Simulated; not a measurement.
# Grids, density cutoff and precision for a charged defect: V_Ti in BaTiO3 (R3m)

Question: how much does the real-space grids and precision change the (−3/−4) level of V_Ti in BaTiO3 (R3m), and what does each choice cost? Model: a cell of 40 host atoms with 1 Ti taken out.

Program: an electronic-structure code. Level of theory: plane-wave PAW DFT; relaxations with PBEsol, then single points with PBEsol, on supercells at fixed charge in a uniform background. Results are calculated unless marked as measured.

### 1. Starting point

The cell holds 39 atoms: 8 Ba, 24 O and 7 Ti. Cell: a = 7.978 Å, b = 7.978 Å, c = 7.978 Å, α = 89.9°, β = 89.9°, γ = 89.9°. It derives from BaTiO3 (space group R3m). Nearest the centre at fractional (0.256, 0.256, 0.256): O3 at 1.88 Å, O4 at 1.88 Å, O2 at 1.88 Å, O12 at 2.12 Å, O24 at 2.12 Å, O8 at 2.12 Å, Ba35 at 3.39 Å, Ba15 at 3.43 Å. The cell carries charge −4.

As a file:

```xyz
39
Lattice="5.6346 3.2531 4.6166 -5.6346 3.2531 4.6166 0.0000 -6.5063 4.6166" Properties=species:S:1:pos:R:3 pbc="T T T"
Ba    0.0000    0.0000    0.0027
O    -1.3909    0.8030    4.5226
O     0.0000   -1.6061    4.5226
O     1.3909    0.8030    4.5226
Ba    0.0000   -3.2531    2.3110
Ti    0.0000   -3.2531    5.8499
O    -1.3909   -2.4501    6.8309
O     0.0000   -4.8592    6.8309
O     1.3909   -2.4501    6.8309
Ba   -2.8173    1.6266    2.3110
Ti   -2.8173    1.6266    5.8499
O    -4.2082    2.4296    6.8309
O    -2.8173    0.0205    6.8309
O    -1.4264    2.4296    6.8309
Ba   -2.8173   -1.6266    4.6193
Ti   -2.8173   -1.6266    8.1582
O    -4.2082   -0.8235    9.1392
O    -2.8173   -3.2326    9.1392
O    -1.4264   -0.8235    9.1392
Ba    2.8173    1.6266    2.3110
Ti    2.8173    1.6266    5.8499
O     1.4264    2.4296    6.8309
O     2.8173    0.0205    6.8309
O     4.2082    2.4296    6.8309
Ba    2.8173   -1.6266    4.6193
Ti    2.8173   -1.6266    8.1582
O     1.4264   -0.8235    9.1392
O     2.8173   -3.2326    9.1392
O     4.2082   -0.8235    9.1392
Ba    0.0000    3.2531    4.6193
Ti    0.0000    3.2531    8.1582
O    -1.3909    4.0562    9.1392
O     0.0000    1.6471    9.1392
O     1.3909    4.0562    9.1392
Ba    0.0000    0.0000    6.9276
Ti    0.0000    0.0000   10.4665
O    -1.3909    0.8030   11.4475
O     0.0000   -1.6061   11.4475
O     1.3909    0.8030   11.4475
```

Known beforehand: the electronic dielectric constant, (6.16, 6.16, 5.72), and the static one, (68.32, 68.32, 35.20), from a response run on this crystal (DFPT, PBEsol) at that run's own cell.

The cell's shortest repeat is 8.0 Å.

### 2. Relaxing both charge states, PBEsol

The study needs fixed structures, so each charge is relaxed once, at one point at (¼, ¼, ¼), from small random displacements that break the symmetry of the site.

The input, qm4.relax/input.yaml:

```yaml
crystal:
  lattice:
    - [2.81729762, 1.62656752, 2.3082966]
    - [-2.81729762, 1.62656752, 2.3082966]
    - [0.0, -3.25313509, 2.30829656]
  atoms:
    - { symbol: Ba, position: [0.000386, 0.000386, 0.000386] }
    - { symbol: Ti, position: [0.511437, 0.511437, 0.511437] }
    - { symbol: O, position: [0.488526, 0.982225, 0.488526] }
    - { symbol: O, position: [0.488526, 0.488526, 0.982225] }
    - { symbol: O, position: [0.982225, 0.488526, 0.488526] }
  supercell: [2, 2, 2]
  defects: [{ vacancy: 1 }]
total_charge: -4
basis:
  ecutwfc: 420
  xc_grid: 2
hamiltonian:
  xc: pbesol
kpoints:
  mp_grid: { grid: [1, 1, 1], shift: [0.25, 0.25, 0.25] }
scf:
  occupations: { method: fixed }
  max_iter: 80
output:
  forces: true
  charged_corrections:
    epsilon: [6.16, 6.16, 5.72]
    static_epsilon: [68.32, 68.32, 35.2]
    defect_position: [0.255719, 0.255719, 0.255719]
relax:
  f_tol: 0.02
  max_steps: 60
  random_displacement: { amplitude: 0.05, seed: 5823 }
checkpoint:
  write: "../qm4.relax.run"
  compress: false
  write_wavefunctions: true
  write_every: 100000
```

The run is started by

```bash
$ dft run input.yaml --threads 4 --pin off --max-ram 9420MiB --backend cpu --events-out ev --progress --plain --runs-dir out
```

Numbers of over 12 decimals in the logs are rounded to 6 here.

The program printed:

```text
[... repeated set-up lines and file paths are left out, and long positions are rounded to six places ...]
Engine: dft, aarch64-unknown-linux-gnu
Pseudopotentials: kind: paw
Pseudopotential: Ba, paw, valence charge 10, recommended cutoff 420 eV (normal), Ba.paw
Pseudopotential: O, paw, valence charge 6, recommended cutoff 420 eV (normal), O.paw
Pseudopotential: Ti, paw, valence charge 12, recommended cutoff 420 eV (normal), Ti.paw
Functional definition: PBEsol
  exchange = pbesol_x
  correlation = pbesol_c
Crystal: 39 atoms, lattice volume = 507.736 Å³
Basis set: ecut = 420 eV, 9861 PW (Γ), exchange–correlation on 108×108×108 points (8 copies of the dense FFT grid, shifted against one another)
Bands: 195, of which v1, the nominal top of the filled ones, is band 156 counted from 1 (155 counted from 0)
Symmetry: 1 space group operations
k-points: 1
Non-local potential: Ba, projectors of the file, l = 0: 3, l = 1: 2, l = 2: 2, l = 3: 2
Non-local potential: O, projectors of the file, l = 0: 2, l = 1: 2, l = 2: 1
Non-local potential: Ti, projectors of the file, l = 0: 3, l = 1: 2, l = 2: 3, l = 3: 1
PAW form: soft (Blöchl's): semilocal exchange-correlation on the pseudo side does not see the compensation charge
PAW frozen core: Ba, regenerated for the run's functional, and the local potential with it (the file was generated under x = pbe(κ = 0.804, μ = 0.219515), c = pbe(β = 0.066725))
PAW frozen core: O, regenerated for the run's functional, and the local potential with it (the file was generated under x = pbe(κ = 0.804, μ = 0.219515), c = pbe(β = 0.066725))
PAW frozen core: Ti, regenerated for the run's functional, and the local potential with it (the file was generated under x = pbe(κ = 0.804, μ = 0.219515), c = pbe(β = 0.066725))
PAW one-centre angular grid: Ba, 194 points (default); XC on 64 Gauss nodes
PAW one-centre angular grid: O, 110 points (default); XC on 64 Gauss nodes
PAW one-centre angular grid: Ti, 590 points (default); XC on 64 Gauss nodes
Initial density: superposition of atomic densities (neutral atoms scaled as one to the charged cell's electrons: chi_scale 0, normalization atom), corrected by the library's trained network
Initial wavefunctions: pseudopotential atomic-orbital guess
Functional: x = pbesol(κ = 0.804, μ = 0.123457), c = pbesol(β = 0.046)
SCF iter   1: F=—  HF=-77691.906339 eV  |F-HF|=—  |Δ(HF+E_count)|=         —  Δρ=4.22e-2  dr2=1.63e1  ethr=1.77e-3  ⟨swp⟩=5.0  Hψ=634  notcnv=0  defer=36
preconditioner: auto → Resta (q_TF=auto, 2.516 Å⁻¹)  ε∞=5.2  [insulator: Δε(μ)=2.805 eV  Ē_g=12.829 eV  n_scr=146 (ndim 8)  ℏωp=26.4 eV  f_vac=0.002  ε∞_Penn≈5.2]
SCF iter   2: F=—  HF=-77688.566107 eV  |F-HF|=—  |Δ(HF+E_count)|=    3.34e0  Δρ=2.34e-2  dr2=2.28e0  ethr=1.77e-3  ⟨swp⟩=3.0  Hψ=352  notcnv=0  defer=36
SCF iter   3: F=—  HF=-77688.202746 eV  |F-HF|=—  |Δ(HF+E_count)|=   3.63e-1  Δρ=8.93e-3  dr2=1.21e0  ethr=7.32e-4  ⟨swp⟩=2.0  Hψ=313  notcnv=0  defer=36
SCF iter   4: F=—  HF=-77688.009216 eV  |F-HF|=—  |Δ(HF+E_count)|=   1.94e-1  Δρ=5.01e-3  dr2=1.42e-1  ethr=3.87e-4  ⟨swp⟩=2.0  Hψ=204  notcnv=0  defer=36
SCF iter   5: F=—  HF=-77687.981782 eV  |F-HF|=—  |Δ(HF+E_count)|=   2.74e-2  Δρ=2.78e-3  dr2=4.04e-2  ethr=4.55e-5  ⟨swp⟩=3.0  Hψ=367  notcnv=0  defer=37
SCF iter   6: F=—  HF=-77687.974939 eV  |F-HF|=—  |Δ(HF+E_count)|=   6.84e-3  Δρ=8.44e-4  dr2=3.95e-3  ethr=1.30e-5  ⟨swp⟩=3.0  Hψ=321  notcnv=0  defer=37
SCF iter   7: F=—  HF=-77687.974575 eV  |F-HF|=—  |Δ(HF+E_count)|=   3.64e-4  Δρ=4.78e-4  dr2=1.16e-3  ethr=1.27e-6  ⟨swp⟩=2.0  Hψ=269  notcnv=0  defer=37
SCF iter   8: F=—  HF=-77687.974718 eV  |F-HF|=—  |Δ(HF+E_count)|=   1.43e-4  Δρ=1.80e-4  dr2=1.75e-4  ethr=3.72e-7  ⟨swp⟩=2.0  Hψ=315  notcnv=0  defer=37
SCF iter   9: F=—  HF=-77687.974753 eV  |F-HF|=—  |Δ(HF+E_count)|=   3.48e-5  Δρ=8.38e-5  dr2=4.34e-5  ethr=5.60e-8  ⟨swp⟩=2.0  Hψ=318  notcnv=0  defer=37
[...]
E_ewald      = -20907.719441
  E_core_change = 3.034065  (= ΣΔE_core)
  E_smearing   = -0.000000  (= −TS)
  E_closure    = -0.000000  (closes the sum)
  E_deformation_potential = -84.517651  (in the stress; not in F)
  Σ components = -77692.033169   (vs F -77692.033169, Δ=0.00e0)
--- Forces (eV/Å), atoms counted from 1 ---
  atom   1  Ba     0.00062849     0.00017009     0.00041473
  atom   2  O      0.00287554    -0.00317498    -0.00189709
  atom   3  O      0.00324919     0.00087685    -0.00293995
  atom   4  O     -0.00521975    -0.00137556    -0.00103729
  atom   5  Ba    -0.00230601     0.00246847    -0.00405408
  atom   6  Ti    -0.00236331    -0.00460413     0.00124283
  atom   7  O     -0.00073858    -0.00106475     0.00250928
  atom   8  O     -0.00316999     0.00863344    -0.00212304
  atom   9  O      0.00000859    -0.00194854     0.00160837
  atom  10  Ba     0.00676332    -0.00384080    -0.00200479
  atom  11  Ti    -0.00689431     0.00465252     0.00681583
  atom  12  O      0.00626522    -0.00079168    -0.00050928
  atom  13  O      0.00120870     0.00156946    -0.00248974
  atom  14  O     -0.00044865     0.00180490    -0.00074048
[...]
atom  35  Ba     0.00038348     0.00109066    -0.00488458
  atom  36  Ti    -0.00097674     0.00394042    -0.00815502
  atom  37  O     -0.00395351    -0.00088384    -0.00068764
  atom  38  O      0.00042569    -0.00260749    -0.00160552
  atom  39  O      0.00176804     0.00178071    -0.00226259
  max |Σ_I F_I| component: 2.25e-5 eV/Å
--- Charged-cell corrections in eV (Makov–Payne, q = -4.000 e, ε = [68.320, 68.320, 35.200]) ---
  F (periodic)     = -77692.033169  (uncorrected; the corrections below are reported, never added to it)
  E_corr1          = +0.753702  (monopole, q²α_M/2ε̄L, of the cell on which ε is isotropic)
  F Makov-Payne    = -77691.279467  (F + E_corr1; no measured alignment; for a localised charge, not one spread in a band: unchecked)
  no potential alignment in this run, which stands beside a crystal: run the host's input off dft write-host-input, and read the two finished runs by dft place-levels (neither reads a slab, a wire or a sheet, whose cell leaves a vacuum)
--- Band table (eV) ---
  k-point 0: bands = ["-46.2634", "-46.1890", "-46.1889", "-46.1885", [... 187 left out ...] "16.8465", "16.8469", "16.9876", "17.0189"]
--- Relaxed structure (6 steps of the walk, 6 accepted, 0 SCFs on fresh bases) ---
  F+E_penalty+E_count = -77692.03316871 eV   max|allowed force component| = 9.791e-3 eV/Å
  atoms:
    - { symbol: Ba, position: [0.012089, 0.011884, 0.013041] }
    - { symbol: O, position: [0.242009, 0.515791, 0.242838] }
    - { symbol: O, position: [0.242050, 0.241926, 0.516956] }
    - { symbol: O, position: [0.516042, 0.241690, 0.242916] }
    - { symbol: Ba, position: [0.012181, 0.011881, 0.489058] }
    - { symbol: Ti, position: [0.257587, 0.257295, 0.747535] }
    - { symbol: O, position: [0.245896, 0.497728, 0.745914] }
    - { symbol: O, position: [0.241348, 0.240901, 0.975723] }
    - { symbol: O, position: [0.498022, 0.245586, 0.745797] }
    - { symbol: Ba, position: [0.012042, 0.487967, 0.012968] }
    - { symbol: Ti, position: [0.257548, 0.746303, 0.258503] }
    - { symbol: O, position: [0.241190, 0.974506, 0.242303] }
    - { symbol: O, position: [0.245789, 0.744600, 0.498958] }
    - { symbol: O, position: [0.497977, 0.744673, 0.246917] }
    - { symbol: Ba, position: [0.013174, 0.486885, 0.488075] }
    - { symbol: Ti, position: [0.259392, 0.753699, 0.754891] }
    - { symbol: O, position: [0.245960, 0.988313, 0.745582] }
    - { symbol: O, position: [0.246049, 0.744622, 0.989517] }
    - { symbol: O, position: [0.492409, 0.742424, 0.743531] }
    - { symbol: Ba, position: [0.488161, 0.011805, 0.013035] }
    - { symbol: Ti, position: [0.746543, 0.257296, 0.258514] }
    - { symbol: O, position: [0.744872, 0.497759, 0.246835] }
    - { symbol: O, position: [0.744930, 0.245666, 0.498937] }
[...]
- { symbol: Ba, position: [0.487207, 0.012868, 0.488177] }
    - { symbol: Ti, position: [0.753955, 0.259232, 0.754889] }
[...]
- { symbol: Ba, position: [0.487209, 0.486978, 0.014091] }
    - { symbol: Ti, position: [0.753976, 0.753717, 0.260395] }
[...]
- { symbol: O, position: [0.742703, 0.742424, 0.493392] }
    - { symbol: O, position: [0.988558, 0.744504, 0.246871] }
    - { symbol: Ba, position: [0.488469, 0.488242, 0.489451] }
    - { symbol: Ti, position: [0.757421, 0.757181, 0.758385] }
    - { symbol: O, position: [0.743002, 0.990321, 0.743826] }
    - { symbol: O, position: [0.742850, 0.742703, 0.991539] }
    - { symbol: O, position: [0.990589, 0.742625, 0.743984] }
[key lines of the parts left out:]
SCF converged after 7 iterations
Free energy (F): -77692.033169 eV
Fermi energy:    10.128053 eV
```

Run time: 32 s. Hardware: 4 threads of Arm Neoverse V1, shared host; peak memory 0.88 GiB.

Step by step:

| step | energy less that of the first step (eV) | largest force component (eV/Å) |
| --- | --- | --- |
| 1 | 0.0000 | 2.9885 |
| 2 | -3.6037 | 1.2578 |
| 3 | -3.8829 | 0.5246 |
| 4 | -4.0570 | 0.0426 |
| 5 | -4.0570 | 0.0424 |
| 6 | -4.0584 | 0.0098 |

The atoms that moved most (Å, from the sites as typed, ahead of the random displacement, the mean shift of all atoms taken out):

| atom | dx | dy | dz | length |
| --- | --- | --- | --- | --- |
| O4 | 0.154 | 0.088 | 0.092 | 0.200 |
| O2 | -0.153 | 0.089 | 0.092 | 0.199 |
| O3 | -0.001 | -0.176 | 0.093 | 0.199 |
| Ba15 | 0.147 | 0.085 | -0.063 | 0.181 |
| Ba30 | 0.000 | -0.169 | -0.062 | 0.180 |
| Ba25 | -0.146 | 0.084 | -0.062 | 0.180 |
| Ba5 | 0.000 | 0.156 | 0.053 | 0.165 |
| Ba35 | 0.000 | 0.000 | -0.164 | 0.164 |

The relaxed structure:

```xyz
39
Lattice="5.6346 3.2531 4.6166 -5.6346 3.2531 4.6166 0.0000 -6.5063 4.6166" Properties=species:S:1:pos:R:3 pbc="T T T"
Ba    0.0012   -0.0069    0.1709
O    -1.5426    0.8853    4.6195
O     0.0007   -1.7890    4.6209
O     1.5459    0.8845    4.6196
Ba    0.0017   -3.1037    2.3689
Ti    0.0016   -3.1887    5.8281
O    -1.4190   -2.4340    6.8766
O     0.0025   -4.7795    6.7309
O     1.4224   -2.4333    6.8760
Ba   -2.6816    1.5422    2.3682
Ti   -2.7539    1.5838    5.8278
O    -4.1319    2.3783    6.7310
O    -2.8106   -0.0245    6.8757
O    -1.3900    2.4360    6.8767
Ba   -2.6692   -1.5488    4.5618
Ti   -2.7852   -1.6158    8.1621
O    -4.1829   -0.8357    9.1402
O    -2.8093   -3.2153    9.1417
O    -1.4087   -0.8205    9.1333
Ba    2.6841    1.5416    2.3683
Ti    2.7567    1.5837    5.8278
O     1.3924    2.4365    6.8763
O     2.8132   -0.0237    6.8766
O     4.1340    2.3799    6.7307
Ba    2.6727   -1.5494    4.5624
Ti    2.7876   -1.6155    8.1625
O     1.4107   -0.8210    9.1335
O     2.8119   -3.2155    9.1410
O     4.1853   -0.8359    9.1411
Ba    0.0013    3.0775    4.5625
Ti    0.0015    3.2105    8.1625
O    -1.3724    4.0313    9.1412
O     0.0016    1.6212    9.1340
O     1.3751    4.0317    9.1405
Ba    0.0013   -0.0071    6.7687
Ti    0.0014   -0.0071   10.4935
O    -1.3935    0.7992   11.4360
O     0.0008   -1.6185   11.4357
O     1.3972    0.7978   11.4362
```

The atoms nearest to the centre after the run:

| atom | distance (Å) |
| --- | --- |
| O2 | 2.080 |
| O4 | 2.082 |
| O3 | 2.089 |
| O8 | 2.240 |
| O24 | 2.248 |
| O12 | 2.250 |
| Ba35 | 3.227 |
| Ba30 | 3.242 |
| Ba15 | 3.250 |
| Ba25 | 3.254 |

| charge | moment set (μB) | steps | largest displacement (Å) | time |
| --- | --- | --- | --- | --- |
| −4 | 0 | 6 | 0.20 | 32 s |
| −3 | 1 | 9 | 0.21 | 2.2 min |

The relaxation ends 104 meV an atom lower than the displaced start, with a largest force component of 0.0098 eV/Å.

(Continued in part 2 of 2.)

[Logs are printed without paths, hosts, clocks, repeated set-up lines and the standing remarks that a program may print on its own settings, such as how far it seeks lower states.]

[Hosts, paths, dates, database ids (printed as entryN), source tags and the programs' standing remarks are cut or masked in the printed files.]

[Where a table of states has a column of steps, it counts the stored structures, which are thinned; the runs took as many ionic steps or more.]

[For some hosts the program warned that the k-mesh of the response run may be too coarse for force constants and the static dielectric constant; such warnings are not shown here.]
